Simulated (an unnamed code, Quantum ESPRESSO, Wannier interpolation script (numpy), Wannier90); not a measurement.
# ZrN: Hall conductivities by two programs, part 2 of 2

The same cell of ZrN goes through two programs. Which numbers are robust?

unnamed code, and Quantum ESPRESSO with Wannier90; PBE, plane waves, spinors with spin–orbit coupling; Wannier interpolation.

So far. Step 4 (Berry-phase sums): On the meshes from coarse to fine the spin Hall component z:xy at 300 K reads -70, -100 and -85 (hbar/e) S/cm. The last step changes it by about 19 %, so the sum is not converged. Step 5 (The state with spin–orbit coupling, Quantum ESPRESSO): The run, held to time reversal, converged; its Fermi energy lies at 17.62 eV on this program's zero.

The database entry behind the starting cell differs from later determinations by our own check (an axis about 0.5 % long against later determinations), so it need not match the best structure at ambient conditions.

## (9) Interpolation on dense meshes

Level of this step: Wannier interpolation of PBE plane-wave DFT on spinors with spin-orbit coupling, PseudoDojo norm-conserving fully relativistic potentials; rigid bands, intrinsic parts (Wannier interpolation script (numpy)).

The same sums are made on Wannier90's model.

A script takes Wannier90's subspace and gauge as they are, with no iterations of its own, and reads the exact spin matrices. Pairs of states closer than 0.02 eV are damped in the spin and orbital sums (the key broadening serves the optics alone). Meshes are rounded to multiples of the Wannier mesh, and the results are averaged over the point group, which imposes its zeros and equalities. 

berry.in

```
seed = w
model = wannier90
reduce_mesh = true
fermi_energy = 17.62029
temperature = 300
threads = 2
electrons = 9
meshes = 35 35 35  80 80 80  120 120 120
outer_window = 1.19 40.02
frozen_window = 1.19 20.3
broadening = 0.1
```

On the command line:

```bash
$ python berry.py berry.in
```

What it wrote:

```text
Wannier interpolation of Berry-phase quantities

 bands 32, functions 20, k-points 125 (5 5 5), neighbours 8
 states in the outer window: 26 to 30; frozen: 10 to 18
 subspace: Omega_I = 22.4813 A^2 [...]; least singular value of the projections 1.68e-01; [...]; share on the trial orbitals 0.9787
 total spread 26.2882 A^2
   n      centre (A)                     spread (A^2)
   1    2.3000    2.3000    2.3000     2.8443
   2    2.3000    2.3000    2.3000     2.8443
   3    2.3000    2.3000    2.3000     1.0601
   4    2.3000    2.3000    2.3000     1.0601
   5    2.3000    2.3000    2.3000     1.6409
   6    2.3000    2.3000    2.3000     1.6409
[...]
sums are averaged over 96 operations of the point group (48 with time reversal)
 Fermi level of the model for 9 electrons at 300 K: 17.6182 eV (-2 meV from the typed one)
 model ready after 4 s

 anomalous Hall conductivity at the Fermi level (S/cm)
   mesh            T = 0: yz          zx          xy    |  T: yz          zx          xy       seconds   points summed
   35   35   35          0.0         0.0         0.0  |         0.0         0.0         0.0      15.4     42875
   80   80   80          0.0         0.0         0.0  |         0.0         0.0         0.0       6.7     18125
  120  120  120          0.0         0.0         0.0  |         0.0         0.0         0.0      18.5     51625
 mesh 35 35 35: spin Hall z:xy x:yz y:zx     -71.8     -71.8     -71.8; orbital     693.6     693.6     693.6; Nernst   0.000   0.000   0.000
 mesh 80 80 80: spin Hall z:xy x:yz y:zx    -109.0    -109.0    -109.0; orbital     736.0     736.0     736.0; Nernst   0.000   0.000   0.000
 mesh 120 120 120: spin Hall z:xy x:yz y:zx     -89.5     -89.5     -89.5; orbital     710.6     710.6     710.6; Nernst   0.000   0.000   0.000
 largest part removed by the averaging on the shifted mesh 35 35 35 (noise of model and mesh): ahc 0, shc 22, ohc 193

 at the Fermi level, T = 300 K: states below 9.000, density of states 0.664 /eV a cell
[...]
plasma energies xx yy zz (eV):    8.714    8.714    8.714
[...]
spin Hall conductivity ((hbar/e) S/cm); rows current, columns field
   x         0.0        0.0        0.0
             0.0        0.0      -89.5
             0.0       89.5        0.0
   y         0.0        0.0       89.5
             0.0        0.0        0.0
           -89.5        0.0        0.0
   z         0.0      -89.5        0.0
            89.5        0.0        0.0
             0.0        0.0        0.0
 orbital (atom-centred) Hall conductivity ((hbar/e) S/cm); rows current, columns field
   x         0.0        0.0        0.0
             0.0        0.0      710.6
             0.0     -710.6        0.0
   y         0.0        0.0     -710.6
             0.0        0.0        0.0
           710.6        0.0        0.0
   z         0.0      710.6        0.0
          -710.6        0.0        0.0
             0.0        0.0        0.0
[...]
done after 45 s
```

Run time: 45 s. Hardware: 2 threads of Arm Neoverse V2, shared host; peak memory 0.23 GiB; 89 s of CPU time.

The model follows the run's bands within 1.5 eV of the Fermi energy to 34 meV r.m.s. and 108 meV at worst, inside the 50 and 400 meV that were set as limits.

On the meshes from coarse to fine the spin Hall component z:xy at 300 K reads -72, -109 and -90 (hbar/e) S/cm. The last step changes it by about 22 %, so the sum is not converged.

## (10) The two chains compared

Potentials: PAW in the unnamed code, norm-conserving in Quantum ESPRESSO. Cutoffs 420 and 966 eV, self-consistent meshes 8×8×8 and 8×8×8, smearing 0.05 and 0.05 eV.

| quantity | unnamed code | Quantum ESPRESSO |
| --- | --- | --- |
| spin Hall conductivity ((hbar/e) S/cm) | -85 | -90 |
| miss along the path near the Fermi energy, r.m.s. (eV) | 0.03339 | 0.0341 |

The runs together, line z:xy. Spin Hall conductivity, z:xy against shift of the Fermi energy, zero at the neutral filling; values in (hbar/e) S/cm:

| shift of the Fermi energy (eV) | unnamed code | Quantum ESPRESSO |
| --- | --- | --- |
| -1.50 | -12.9 | -11.2 |
| -1.35 | -12.3 | -10.7 |
| -1.20 | -12 | -10.4 |
| -1.05 | -11.8 | -10.3 |
| -0.95 | -11.8 | -10.3 |
| -0.80 | -12 | -10.5 |
| -0.65 | -12.3 | -10.9 |
| -0.50 | -12 | -10.5 |
| -0.35 | 9 | 13.7 |
| -0.20 | -12.3 | -7.9 |
| -0.05 | -69.1 | -71.9 |
| 0.00 | -84.7 | -89.5 |
| 0.05 | -95.8 | -101 |
| 0.20 | -106 | -108 |
| 0.35 | -103 | -103 |
| 0.50 | -97.5 | -96.4 |
| 0.65 | -92.4 | -88.7 |
| 0.80 | -77 | -74.2 |
| 0.95 | -56.7 | -54.3 |
| 1.05 | -60.6 | -59.6 |
| 1.20 | -82.3 | -74.3 |
| 1.35 | -86.6 | -81.3 |
| 1.50 | -92.1 | -86.7 |

## (11) What came out

* spin Hall conductivity, the unnamed code: -85 (hbar/e) S/cm
* spin Hall conductivity, Quantum ESPRESSO: -90 (hbar/e) S/cm

**Reading.** The spin Hall conductivities, -85 and -90, differ by 5.6 % of the larger, which lies inside the last mesh step of the sums (20), so no difference between the programs is shown. In doubt for the unnamed code: the spin Hall value (not converged in the mesh). In doubt for Quantum ESPRESSO: the spin Hall value (not converged in the mesh). Over the scan the two curves (z:xy) lie furthest apart at a shift of 1.25 eV (-87.2 against -78.4), which is 8.1 % of the larger curve's peak. Both models are summed by one script on like meshes, so this tests the states and the Wannier functions, not the sum. The spin operators differ too: projected for the unnamed code, exact for Quantum ESPRESSO. postw90, at 0 K, on coarse meshes and at the typed Fermi energy, gives a spin Hall component z:xy of -45.8 on 25×25×25; sums at 0 K on such meshes scatter, so these are rough checks. The orbital Hall values in the logs, 616 and 711, use the same shells but different trial orbitals. Only the intrinsic part is computed; wherever there are carriers, scattering adds side-jump and skew parts of either sign.

[Logs and program files are shortened in this print: banners, set-up blocks, solver, clock and traceback lines can be left out without a mark of their own.]

[Logs are printed without paths, hosts, clocks, repeated set-up lines and the standing remarks that a program may print on its own settings, such as how far it seeks lower states.]

[Hosts, paths, dates, database ids (printed as entryN), source tags and the programs' standing remarks are cut or masked in the printed files.]

[Where a cell is said to come from a database of computed structures, the database is the Materials Project.]

[Lattice constants of own cells that a recipe calls measured were typed without a cited source.]

[This study's Quantum ESPRESSO runs used version 7.5.]
